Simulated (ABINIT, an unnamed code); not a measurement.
An input for ABINIT 10.8.3 (MgO (P6_3mc)):

```
acell 3*1.0 Angstrom
rprim 
  3.307786986490 0.000000000027 0.000000000000
  -1.653893493269 2.864627560595 0.000000000000
  0.000000000000 0.000000000000 4.982881670000
ntypat 2
znucl 12 8
natom 4
typat 1 1 2 2
xred 
  0.333333333333 0.666666666667 0.002159740000
  0.666666666667 0.333333333333 0.502159740000
  0.333333333333 0.666666666667 0.402440260000
  0.666666666667 0.333333333333 0.902440260000
pp_dirpath "pseudos"
pseudos "Mg.upf, O.upf"
ecut 38
ngkpt 6 6 4
nshiftk 1
shiftk 0.11 0.21 0.31
kptopt 3
chksymbreak 0
istwfk *1
occopt 1
irdwfk 1
optdriver 99
bs_calctype 1
mbpt_sciss 1.937 eV
bs_loband 11
nband 18
bs_exchange_term 1
bs_coulomb_term 21
bs_coupling 0
bs_algorithm 2
bs_freq_mesh 0 12 0.1 eV
zcut 0.15 eV
ecuteps 3
ecutwfn 19
inclvkb 2
mdf_epsinf 3.06
irdden 1
bs_haydock_niter 300
bs_haydock_tol -0.02 0
indata_prefix "in"
outdata_prefix "out"
tmpdata_prefix "tmp"
```

```sh
OMP_NUM_THREADS=1 mpirun -n 4 abinit run.abi > log
```

Estimate wall time and host memory on 4 MPI ranks of Intel Xeon Platinum 8375C at 2.90GHz (Ice Lake), shared host.

It took 54 s; on shared hardware allow 27 s to 1.8 min. Peak host memory was 1.5 GiB.

The kernel grows as the square of the matrix size, and full diagonalisation as its cube.

[Paths, hosts, dates, memory and timing lines, banners, echoed tables and standing remarks are left out of the program output.]

[Logs are printed without paths, hosts, clocks, repeated set-up lines and the standing remarks that a program may print on its own settings, such as how far it seeks lower states.]

[Runs of the session that timed out or met a known fault of the program may be left out.]

[Hosts, paths, dates, database ids (printed as entryN), source tags and the programs' standing remarks are cut or masked in the printed files.]

[G0W0 gaps are taken among the corrected bands and points alone; a level outside them can change the order at an edge.]

[Where the unnamed code stands beside ABINIT at settings called matched, ABINIT's density can come from a denser mesh and the files from another edition; pairs whose starting gaps differed by over 0.03 eV were left out, so agreement reads better than it is.]
